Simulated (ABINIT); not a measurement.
# A GW chain in ABINIT: CdSe (F-43m)

How does a plane-wave GW calculation on CdSe (F-43m) run from the first input to the gap?

Calculated with ABINIT 10.8.3; PBE and many-body steps on it, plane waves.

**The experiments to reproduce.**

- Gap 1.69 ± 0.02 eV: direct gap from (alpha E)^2 extrapolation; spectroscopic ellipsometry; 300 K; film (fully relaxed MBE film, 304 nm) on GaAs(100) (“Band gap bowing of binary alloys: Experimental results compared to theoretical tight-binding supercell calculations for CdZnSe”, 2010, arxiv:1007.2297).

**1. The starting structure**

The structure is cubic, space group F-43m (No. 216). Conventional cell: a = 6.050 Å, b = 6.050 Å, c = 6.050 Å, α = 90.00°, β = 90.00°, γ = 90.00°. Cd has 4 Se at 2.62 Å nearest. Nearest to Se lie 4 Cd at 2.62 Å. Farther neighbours and most contacts between anions are not listed.

 The runs that relaxed it are not among those shown.

**2. Ground state**

This step: ABINIT 10.8.3; DFT, PBE, plane waves, norm-conserving pseudopotentials.

The ground-state density comes first.

Contents of run.abi:

```
acell 3*1.0 Angstrom
rprim 
  0.000000000000 3.025000000000 3.025000000000
  3.025000000000 0.000000000000 3.025000000000
  3.025000000000 3.025000000000 0.000000000000
ntypat 2
znucl 48 34
natom 2
typat 1 2
xred 
  0.000000000000 0.000000000000 0.000000000000
  0.750000000000 0.750000000000 0.750000000000
pp_dirpath "pseudos"
pseudos "Cd.upf, Se.upf"
ecut 48
ngkpt 6 6 6
nshiftk 1
shiftk 0 0 0
kptopt 1
chksymbreak 0
nband 27
occopt 1
tolvrs 1e-10
nstep 60
prtwf 0
optforces 0
optstress 0
indata_prefix "in"
outdata_prefix "out"
tmpdata_prefix "tmp"
```

The run is started by

```console
> OMP_NUM_THREADS=1 mpirun -n 8 abinit run.abi > log
```

Numbers of over 12 decimals in the logs are rounded to 6 here.

Output:

```text
.Version 10.8.3 of ABINIT. v10.8.2 released Aug 2026.

 Symmetries : space group F-4 3 m (#216); Bravais cF (face-center cubic)
================================================================================
 Values of the parameters that define the memory need of the present run
     intxc =       0    ionmov =       0      iscf =       7    lmnmax =       6
     lnmax =       6     mgfft =      54  mpssoang =       3    mqgrid =    3001
     natom =       2  nloc_mem =       1    nspden =       1   nspinor =       1
    nsppol =       1      nsym =      24    n1xccc =    2501    ntypat =       2
    occopt =       1   xclevel =       2
-    mband =          27        mffmem =           1         mkmem =           2
       mpw =        5978          nfft =      157464          nkpt =          16
================================================================================
  Rough estimation (10% accuracy) of disk space for files :
================================================================================

--------------------------------------------------------------------------------
------------- Echo of variables that govern the present computation ------------
--------------------------------------------------------------------------------
 -outvars: echo values of preprocessed input variables --------
            acell      1.8897261259E+00  1.8897261259E+00  1.8897261259E+00 Bohr

      chksymbreak           0
             ecut      4.80000000E+01 Hartree
-          fftalg         312

              ixc     -101130
              kpt      0.00000000E+00  0.00000000E+00  0.00000000E+00
                       1.66666667E-01  0.00000000E+00  0.00000000E+00
                       3.33333333E-01  0.00000000E+00  0.00000000E+00
                       5.00000000E-01  0.00000000E+00  0.00000000E+00
                       1.66666667E-01  1.66666667E-01  0.00000000E+00
                       3.33333333E-01  1.66666667E-01  0.00000000E+00
                       5.00000000E-01  1.66666667E-01  0.00000000E+00
                      -3.33333333E-01  1.66666667E-01  0.00000000E+00
                      -1.66666667E-01  1.66666667E-01  0.00000000E+00
   [... 5 further rows ...]
                      -3.33333333E-01  3.33333333E-01  1.66666667E-01
                      -3.33333333E-01  5.00000000E-01  1.66666667E-01
         kptrlatt        6    0    0      0    6    0      0    0    6
          kptrlen      4.85054451E+01
P           mkmem           2
            natom           2
            nband          27
            ngfft          54      54      54
             nkpt          16
            nstep          60
             nsym          24
           ntypat           2
              occ      2.000000  2.000000  2.000000  2.000000  2.000000  2.000000
                       2.000000  2.000000  2.000000  2.000000  2.000000  2.000000
                       2.000000  2.000000  2.000000  2.000000  2.000000  2.000000
                       2.000000  2.000000  2.000000  2.000000  0.000000  0.000000
[...]
optforces           0
        optstress           0
            prtwf           0
            rprim      0.0000000000E+00  3.0250000000E+00  3.0250000000E+00
[...]
spgroup         216

           tolvrs      1.00000000E-10

             xred      0.0000000000E+00  0.0000000000E+00  0.0000000000E+00
[...]
znucl       48.00000   34.00000

================================================================================

 chkinp: Checking input parameters for consistency.

================================================================================
== DATASET  1 ==================================================================
-   mpi_nproc: 8, omp_nthreads: 1 (-1 if OMP is not activated)

--- !DatasetInfo
iteration_state: {dtset: 1, }
dimensions: {natom: 2, nkpt: 16, mband: 27, nsppol: 1, nspinor: 1, nspden: 1, mpw: 5978, }
cutoff_energies: {ecut:  48.0, pawecutdg:  -1.0, }
electrons: {nelect:   4.40000000E+01, charge:   0.00000000E+00, occopt:   1.00000000E+00, tsmear:   1.00000000E-02, }

 Real(R)+Recip(G) space primitive vectors, cartesian coordinates (Bohr,Bohr^-1):
 R(1)=  0.0000000  5.7164215  5.7164215  G(1)= -0.0874673  0.0874673  0.0874673
 R(2)=  5.7164215  0.0000000  5.7164215  G(2)=  0.0874673 -0.0874673  0.0874673
 R(3)=  5.7164215  5.7164215  0.0000000  G(3)=  0.0874673  0.0874673 -0.0874673
 Unit cell volume ucvol=  3.7359644E+02 bohr^3
 Angles (23,13,12)=  6.00000000E+01  6.00000000E+01  6.00000000E+01 degrees

 getcut: wavevector=  0.0000  0.0000  0.0000  ngfft=  54  54  54
         ecut(hartree)=     48.000   => boxcut(ratio)=   2.14248

--- Pseudopotential description ------------------------------------------------
- Cd Generated using ONCVPSP code by D. R. Hamann
- 48.00000  20.00000  171031                  znucl, zion, pspdat
12 -101130 2 -1 1368                          pspcod,pspxc,lmax,lloc,mmax
     nproj     2     2     2
  pspatm : epsatm=   19.67729986
         --- l  ekb(1:nproj) -->
[...]
pspatm: atomic psp has been read  and splines computed

- Se Generated using ONCVPSP code by D. R. Hamann
- 34.00000  24.00000  171031                  znucl, zion, pspdat
12 -101130 2 -1 1214                          pspcod,pspxc,lmax,lloc,mmax
     nproj     2     2     2
  pspatm : epsatm=   25.39064422
         --- l  ekb(1:nproj) -->
[...]
pspatm: atomic psp has been read  and splines computed

   1.98298954E+03                                ecore*ucvol(ha*bohr**3)
--------------------------------------------------------------------------------

_setup2: Arith. and geom. avg. npw (full set) are    5930.014    5930.001

================================================================================

--- !BeginCycle
iteration_state: {dtset: 1, }
solver: {iscf: 7, nstep: 60, nline: 4, wfoptalg: 0, }
tolerances: {tolvrs: 1.00E-10, }

     iter   Etot(hartree)      deltaE(h)  residm     vres2
 ETOT  1  -511.97248319212    -5.120E+02 1.783E+00 5.151E+02
 ETOT  2  -513.43493119988    -1.462E+00 2.693E-02 3.315E+02
 ETOT  3  -513.46959940706    -3.467E-02 2.477E-03 1.003E+01
 ETOT  4  -513.46997818336    -3.788E-04 1.466E-03 3.137E+00
 ETOT  5  -513.47021929381    -2.411E-04 5.949E-03 2.651E-02
 ETOT  6  -513.47022264738    -3.354E-06 6.327E-04 3.361E-03
 ETOT  7  -513.47022281944    -1.721E-07 1.647E-04 1.614E-03
 ETOT  8  -513.47022292655    -1.071E-07 8.203E-05 5.732E-05
 ETOT  9  -513.47022293231    -5.756E-09 1.667E-05 6.445E-06
 ETOT 10  -513.47022293283    -5.258E-10 1.695E-05 5.962E-09
 ETOT 11  -513.47022293284    -5.116E-12 3.335E-06 4.526E-10
 ETOT 12  -513.47022293284     5.684E-13 3.441E-06 5.679E-11

 At SCF step   12       vres2   =  5.68E-11 < tolvrs=  1.00E-10 =>converged.

--- !ResultsGS
iteration_state: {dtset: 1, }
comment   : Summary of ground state results
lattice_vectors:
- [  0.0000000,   5.7164215,   5.7164215, ]
- [  5.7164215,   0.0000000,   5.7164215, ]
- [  5.7164215,   5.7164215,   0.0000000, ]
lattice_lengths: [   8.08424,    8.08424,    8.08424, ]
lattice_angles: [ 60.000,  60.000,  60.000, ] # degrees, (23, 13, 12)
lattice_volume:   3.7359644E+02
convergence: {deltae:  5.684E-13, res2:  5.679E-11, residm:  3.441E-06, diffor:  0.000E+00, }
etotal    :  -5.13470223E+02
entropy   :   0.00000000E+00
fermie    :   1.85907650E-01
cartesian_stress_tensor: null
pressure_GPa: null
xred      :
- [  0.0000E+00,   0.0000E+00,   0.0000E+00, Cd]
- [  7.5000E-01,   7.5000E-01,   7.5000E-01, Se]
cartesian_forces: null
force_length_stats: {min: null, max: null, mean: null, }

 Integrated electronic density in atomic spheres:
 ------------------------------------------------
 Atom  Sphere_radius  Integrated_density
    1        2.00000         17.17780955
    2        2.00000         21.24822845
================================================================================

 ----iterations are completed or convergence reached----

 Mean square residual over all n,k,spin=   79.684E-10; max=  34.406E-07
 reduced coordinates (array xred) for    2 atoms
       0.000000000000      0.000000000000      0.000000000000
       0.750000000000      0.750000000000      0.750000000000
 rms dE/dt=  0.0000E+00; max dE/dt=  0.0000E+00; dE/dt below (all hartree)
    1       0.000000000000      0.000000000000      0.000000000000
    2       0.000000000000      0.000000000000      0.000000000000

 cartesian coordinates (angstrom) at end:
    1      0.000000     0.000000     0.000000
    2      4.537500     4.537500     4.537500
 length scales=  1.889726125908  1.889726125908  1.889726125908 bohr
              =  1.000000000000  1.000000000000  1.000000000000 angstroms
 prteigrs : about to open file out_EIG
 Fermi (or HOMO) energy (hartree) =   0.18591   Average Vxc (hartree)=  -0.34586
 Eigenvalues (hartree) for nkpt=  16  k points:
 kpt#   1, nband= 27, wtk=  0.00463, kpt=  0.0000  0.0000  0.0000 (reduced coord)
  -7.42416   -5.19971   -5.19971   -5.19971   -3.55260   -2.12118   -2.12118   -2.12118
  -1.53091   -1.53091   -1.53091   -1.53078   -1.53078   -0.28021   -0.10771   -0.10771
  -0.10771   -0.09334   -0.09334    0.18591    0.18591    0.18591    0.20941    0.40450
   0.40450    0.40450    0.54813
 prteigrs : prtvol=0 or 1, do not print more k-points.

--- !EnergyTerms
iteration_state     : {dtset: 1, }
comment             : Components of total free energy in Hartree
kinetic             :  2.08094230499400E+02
hartree             :  2.09158217344756E+02
xc                  : -5.30494037485841E+01
Ewald energy        : -2.29369190464634E+02
psp_core            :  5.30783835888090E+00
local_psp           : -5.77272126421859E+02
non_local_psp       : -7.63397885007982E+01
total_energy        : -5.13470222932838E+02
total_energy_eV     : -1.39722365620354E+04
band_energy         : -8.20374146030245E+01

== END DATASET(S) ==============================================================
================================================================================

 -outvars: echo values of variables after computation  --------
           etotal     -5.1347022293E+02
            nband          27
             nkpt          16
          spgroup         216
 [... the other variables as echoed above ...]

 Calculation completed.
```

The job ended after 20 s (8 MPI ranks of Arm Neoverse V1, shared host; peak memory 0.77 GiB).

This step gave:

| Item | Value |
| --- | --- |
| total energy | -13972.2366 eV |
| gap | 0.6395 eV |
| k of the valence top | 0, 0, 0 |
| k of the conduction bottom | 0, 0, 0 |
| least direct gap | 0.6395 eV |

The gap is direct, at Γ.

(Part 1 of 3 ends here.)

[Paths, hosts, dates, memory and timing lines, banners, echoed tables and standing remarks are left out of the program output.]

[Logs are printed without paths, hosts, clocks, repeated set-up lines and the standing remarks that a program may print on its own settings, such as how far it seeks lower states.]

[Runs of the session that timed out or met a known fault of the program may be left out.]

[Hosts, paths, dates, database ids (printed as entryN), source tags and the programs' standing remarks are cut or masked in the printed files.]

[G0W0 gaps are taken among the corrected bands and points alone; a level outside them can change the order at an edge.]

[Where the unnamed code stands beside ABINIT at settings called matched, ABINIT's density can come from a denser mesh and the files from another edition; pairs whose starting gaps differed by over 0.03 eV were left out, so agreement reads better than it is.]
